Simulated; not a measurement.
## Zr: convergence and level of theory in optics

Aim: to see which settings the spectrum of Zr depends on, and what each costs.

Method: DFT, PBE, plane-wave PAW, default files, scalar-relativistic, independent-particle optical response without local fields.

Report form: the programs' logs are mostly left out.

## Step 1: Starting point

The structure is hexagonal, space group P6_3/mmc (No. 194). Conventional cell: a = 3.232 Å, b = 3.232 Å, c = 5.147 Å, α = 90.00°, β = 90.00°, γ = 120.00°. Zr has 12 Zr at 3.18 to 3.23 Å nearest.

## Step 2: Spectrum

With the density converged, the vertical transitions are summed over the zone.

input.yaml reads:

```yaml
crystal:
  lattice:
    - [3.232, 0.0, 0.0]
    - [-1.616, 2.798994105, 0.0]
    - [0.0, 0.0, 5.147]
  atoms:
    - { symbol: Zr, position: [0.6666666667, 0.3333333333, 0.75] }
    - { symbol: Zr, position: [0.3333333333, 0.6666666667, 0.25] }
kpoints:
  mp_grid: { grid: [10, 10, 6] }
scf:
  occupations: { method: fermi_dirac, width: 0.05 }
hamiltonian:
  xc: pbe
  pseudopotentials: { kind: paw }
output:
  optics:
    e_range: [0, 20]
    de: 0.05
    sigma: 0.1
    drude_damping: 0.1
    nscf_kmesh: { grid: [12, 12, 7] }
    bands: { spectra_wanted_up_to: 20 }
```

The run is started by

```
$ dft run input.yaml --threads 4 --pin off --max-ram 8192MiB --backend cpu --events-out ev --progress --plain --runs-dir out
```

It took 27 s on 4 threads of Arm Neoverse V1, shared host; peak memory 1 GiB; 1.7 min of CPU time.

Read-outs, printed or worked out from the files:

```
main peak of the optical conductivity above 1 eV, first axis : 1.971 eV
centre of weight of the strongest loss peak in the window    : 16.41 eV
Drude plasma energy, first axis                              : 3.939 eV
bands summed                                                 : 38
spectra valid up to                                          : 25.56 eV
program's estimate of the k-sum error in Im epsilon          : 0.28 %
electrons in the f-sum                                       : 20.45
```

The Im ε has structure finer than the step of the table below, so its rows give means over 0.5 eV, whole bins alone (the curve runs from 0.3 to 20 eV). Peaks (eV: height): E ∥ x or y 0.70: 65.4; E ∥ z 0.60: 122, 1.15: 69.5.

The Im ε by photon energy; means over each step:

| photon energy (eV) | E ∥ x or y | E ∥ z |
| --- | --- | --- |
| 1.0 | 52.9 | 64.0 |
| 1.5 | 35.9 | 58.4 |
| 2.0 | 32.5 | 25.8 |
| 2.5 | 23.9 | 17.1 |
| 3.0 | 15.3 | 13.7 |
| 3.5 | 11.7 | 11.8 |
| 4.0 | 9.84 | 9.92 |
| 4.5 | 9.88 | 8.95 |
| 5.0 | 7.54 | 6.51 |
| 5.5 | 5.03 | 5.57 |
| 6.0 | 3.00 | 3.92 |
| 6.5 | 1.95 | 2.64 |
| 7.0 | 1.92 | 2.84 |
| 7.5 | 2.62 | 2.61 |
| 8.0 | 4.32 | 1.64 |
| 8.5 | 2.27 | 1.06 |
| 9.0 | 1.53 | 0.890 |
| 9.5 | 2.69 | 1.94 |
| 10.0 | 2.98 | 3.31 |
| 10.5 | 2.34 | 2.81 |
| 11.0 | 1.67 | 2.27 |
| 11.5 | 1.44 | 1.49 |
| 12.0 | 1.40 | 1.13 |
| 12.5 | 1.26 | 0.790 |
| 13.0 | 0.981 | 0.766 |
| 13.5 | 0.718 | 0.848 |
| 14.0 | 0.898 | 1.08 |
| 14.5 | 0.816 | 0.719 |
| 15.0 | 0.638 | 0.541 |
| 15.5 | 0.502 | 0.452 |
| 16.0 | 0.418 | 0.375 |
| 16.5 | 0.377 | 0.296 |
| 17.0 | 0.306 | 0.223 |
| 17.5 | 0.250 | 0.215 |
| 18.0 | 0.174 | 0.219 |
| 18.5 | 0.161 | 0.225 |
| 19.0 | 0.184 | 0.244 |
| 19.5 | 0.189 | 0.232 |

## Step 3: Functional LDA

Another local or semilocal functional on the same cell shows how much of the result is the choice of functional.

This step: DFT, LDA, plane-wave PAW, default files, scalar-relativistic, independent-particle optical response without local fields.

Changes to input.yaml since step 2:

```diff
@@ -13,3 +13,3 @@
 hamiltonian:
-  xc: pbe
+  xc: lda
   pseudopotentials: { kind: paw }
```

The job ended after 26 s (4 threads; peak memory 1 GiB).

Read-outs, printed or worked out from the files:

| Property | Result |
| --- | --- |
| main peak of the optical conductivity above 1 eV, first axis | 1.900 eV |
| centre of weight of the strongest loss peak in the window | 16.38 eV |
| Drude plasma energy, first axis | 3.965 eV |
| spectra valid up to | 25.52 eV |
| program's estimate of the k-sum error in Im epsilon | 0.3 % |

The Im ε, E ∥ x or y has structure finer than the step of the table below, so its rows give means over 1 eV, whole bins alone (the curve runs from 0.3 to 20 eV). Peaks (eV: height): base run 0.7: 65.4; functional LDA 0.7: 70.3.

The runs together, line E ∥ x or y. Table of Im ε, E ∥ x or y by photon energy; means over each step:

| photon energy (eV) | base run | functional LDA |
| --- | --- | --- |
| 1 | 50.4 | 53.8 |
| 2 | 31.3 | 31.6 |
| 3 | 16.3 | 16.0 |
| 4 | 10.2 | 10.3 |
| 5 | 7.61 | 7.50 |
| 6 | 3.09 | 2.98 |
| 7 | 1.94 | 1.98 |
| 8 | 3.60 | 3.58 |
| 9 | 1.81 | 1.94 |
| 10 | 2.90 | 2.79 |
| 11 | 1.75 | 1.62 |
| 12 | 1.37 | 1.31 |
| 13 | 0.984 | 0.980 |
| 14 | 0.854 | 0.839 |
| 15 | 0.636 | 0.645 |
| 16 | 0.426 | 0.425 |
| 17 | 0.310 | 0.309 |
| 18 | 0.186 | 0.188 |
| 19 | 0.179 | 0.181 |

The conductivity's main peak above 1 eV goes from 1.97 to 1.90 eV, the Drude plasma energy along the first axis goes from 3.94 to 3.96 eV and the centre of weight of the strongest loss peak stays at 16.4 eV, at about the same cost.

## Step 4: Functional r2SCAN

r2SCAN is a meta-GGA; through the kinetic-energy density it tends to open gaps somewhat over a GGA.

This step: DFT, r2SCAN, plane-wave PAW, default files, scalar-relativistic, independent-particle optical response without local fields.

Changes to input.yaml since step 3:

```diff
@@ -13,3 +13,3 @@
 hamiltonian:
-  xc: lda
+  xc: r2scan
   pseudopotentials: { kind: paw }
```

Elapsed: 37 s, on 4 threads; peak memory 1.2 GiB.

Read-outs, printed or worked out from the files:

```
main peak of the optical conductivity above 1 eV, first axis : 2.239 eV
centre of weight of the strongest loss peak in the window    : 17.12 eV
Drude plasma energy, first axis                              : 3.988 eV
spectra valid up to                                          : 26.90 eV
program's estimate of the k-sum error in Im epsilon          : 0.21 %
electrons in the f-sum                                       : 21.39
```

The Im ε, E ∥ x or y has structure finer than the step of the table below, so its rows give means over 0.5 eV, whole bins alone (the curve runs from 0.3 to 20 eV). Peaks (eV: height): base run 0.70: 65.4; functional r2SCAN 0.80: 49.0.

The runs together, line E ∥ x or y. Table of Im ε, E ∥ x or y by photon energy; means over each step:

| photon energy (eV) | base run | functional r2SCAN |
| --- | --- | --- |
| 1.0 | 52.9 | 42.8 |
| 1.5 | 35.9 | 32.8 |
| 2.0 | 32.5 | 29.4 |
| 2.5 | 23.9 | 26.1 |
| 3.0 | 15.3 | 18.0 |
| 3.5 | 11.7 | 12.2 |
| 4.0 | 9.84 | 9.81 |
| 4.5 | 9.88 | 9.00 |
| 5.0 | 7.54 | 8.57 |
| 5.5 | 5.03 | 6.61 |
| 6.0 | 3.00 | 4.44 |
| 6.5 | 1.95 | 2.61 |
| 7.0 | 1.92 | 1.83 |
| 7.5 | 2.62 | 1.88 |
| 8.0 | 4.32 | 2.41 |
| 8.5 | 2.27 | 4.39 |
| 9.0 | 1.53 | 2.26 |
| 9.5 | 2.69 | 1.16 |
| 10.0 | 2.98 | 2.16 |
| 10.5 | 2.34 | 3.37 |
| 11.0 | 1.67 | 2.57 |
| 11.5 | 1.44 | 1.94 |
| 12.0 | 1.40 | 1.56 |
| 12.5 | 1.26 | 1.49 |
| 13.0 | 0.981 | 1.34 |
| 13.5 | 0.718 | 1.05 |
| 14.0 | 0.898 | 0.710 |
| 14.5 | 0.816 | 0.811 |
| 15.0 | 0.638 | 0.866 |
| 15.5 | 0.502 | 0.659 |
| 16.0 | 0.418 | 0.554 |
| 16.5 | 0.377 | 0.456 |
| 17.0 | 0.306 | 0.383 |
| 17.5 | 0.250 | 0.345 |
| 18.0 | 0.174 | 0.278 |
| 18.5 | 0.161 | 0.221 |
| 19.0 | 0.184 | 0.162 |
| 19.5 | 0.189 | 0.152 |

The conductivity's main peak above 1 eV goes from 1.97 to 2.24 eV, the Drude plasma energy along the first axis goes from 3.94 to 3.99 eV and the centre of weight of the strongest loss peak goes from 16.4 to 17.1 eV, at 1.3 times the base run's time.

## Step 5: Spin-orbit coupling

Spin-orbit coupling splits p, d and f bands, most on heavy atoms, and doubles the states to solve for.

This step: DFT, PBE, plane-wave PAW, default files, with spin-orbit coupling, independent-particle optical response without local fields.

Changes to input.yaml since step 4:

```diff
@@ -13,4 +13,7 @@
 hamiltonian:
-  xc: r2scan
-  pseudopotentials: { kind: paw }
+  xc: pbe
+  pseudopotentials: { kind: paw_fr }
+magnetization:
+  noncollinear: true
+  spin_orbit: true
 output:
```

Elapsed: 4.7 min, on 4 threads; peak memory 2.2 GiB; 18 min of CPU time.

Numbers from this step:

```
main peak of the optical conductivity above 1 eV, first axis : 1.980 eV
centre of weight of the strongest loss peak in the window    : 16.42 eV
Drude plasma energy, first axis                              : 3.912 eV
bands summed                                                 : 76
spectra valid up to                                          : 25.56 eV
program's estimate of the k-sum error in Im epsilon          : 0.27 %
electrons in the f-sum                                       : 20.45
```

The Im ε, E ∥ x or y has structure finer than the step of the table below, so its rows give means over 1 eV, whole bins alone (the curve runs from 0.3 to 20 eV). Peaks (eV: height): base run 0.7: 65.4; spin-orbit coupling 0.7: 65.3.

The runs together, line E ∥ x or y. Im ε, E ∥ x or y against photon energy; means over each step:

| photon energy (eV) | base run | spin-orbit coupling |
| --- | --- | --- |
| 1 | 50.4 | 50.2 |
| 2 | 31.3 | 31.2 |
| 3 | 16.3 | 16.3 |
| 4 | 10.2 | 10.2 |
| 5 | 7.61 | 7.61 |
| 6 | 3.09 | 3.10 |
| 7 | 1.94 | 1.94 |
| 8 | 3.60 | 3.59 |
| 9 | 1.81 | 1.81 |
| 10 | 2.90 | 2.90 |
| 11 | 1.75 | 1.75 |
| 12 | 1.37 | 1.37 |
| 13 | 0.984 | 0.985 |
| 14 | 0.854 | 0.855 |
| 15 | 0.636 | 0.639 |
| 16 | 0.426 | 0.427 |
| 17 | 0.310 | 0.311 |
| 18 | 0.186 | 0.186 |
| 19 | 0.179 | 0.179 |

The conductivity's main peak above 1 eV goes from 1.97 to 1.98 eV, the Drude plasma energy along the first axis goes from 3.94 to 3.91 eV and the centre of weight of the strongest loss peak stays at 16.4 eV, at 10 times the base run's time.

## Step 6: Runs side by side

Times are for 4 threads of Arm Neoverse V1, shared host. Results by setting:

| no. | run | main peak of the optical conductivity above 1 eV, first axis (eV) | Drude plasma energy, first axis (eV) | centre of weight of the strongest loss peak in the window (eV) | time | memory (GiB) |
| --- | --- | --- | --- | --- | --- | --- |
| 1 | spectrum | 1.971 | 3.939 | 16.41 | 27 s | 1.0 |
| 2 | functional LDA | 1.900 | 3.965 | 16.38 | 26 s | 1.0 |
| 3 | functional r2SCAN | 2.239 | 3.988 | 17.12 | 37 s | 1.2 |
| 4 | spin-orbit coupling | 1.980 | 3.912 | 16.42 | 4.7 min | 2.2 |

## Step 7: Results

```
main peak of the optical conductivity above 1 eV, first axis          : 1.97 eV
Drude plasma energy, first axis                                       : 3.94 eV
centre of weight of the strongest loss peak in the window, first axis : 16.4 eV
```

The Drude plasma energy along the first axis moves most in “functional r2SCAN” (+1 %). It changes by under 1 % in “spin-orbit coupling” and “functional LDA”. Along x the bare Drude plasma energy is 3.9 eV; Re ε first rises through zero at 0.49 eV, far lower, because interband transitions screen the carriers. Im ε is 45 there, so the loss peak at that energy is weak. In the base run ε includes the program's bounded estimate of what the bands above those summed add. The carriers' damping of 0.1 eV is typed, not computed; at 0.8 eV the carriers give 5 % of Im ε along the first axis; the rest comes from the sum over bands, which at low energy also holds close bands and the noise of the mesh. The Fermi-Dirac width of 0.05 eV acts as an electron temperature of 580 K in the carriers' term.

[Logs are printed without paths, hosts, clocks, repeated set-up lines and the standing remarks that a program may print on its own settings, such as how far it seeks lower states.]

[Hosts, paths, dates, database ids (printed as entryN), source tags and the programs' standing remarks are cut or masked in the printed files.]
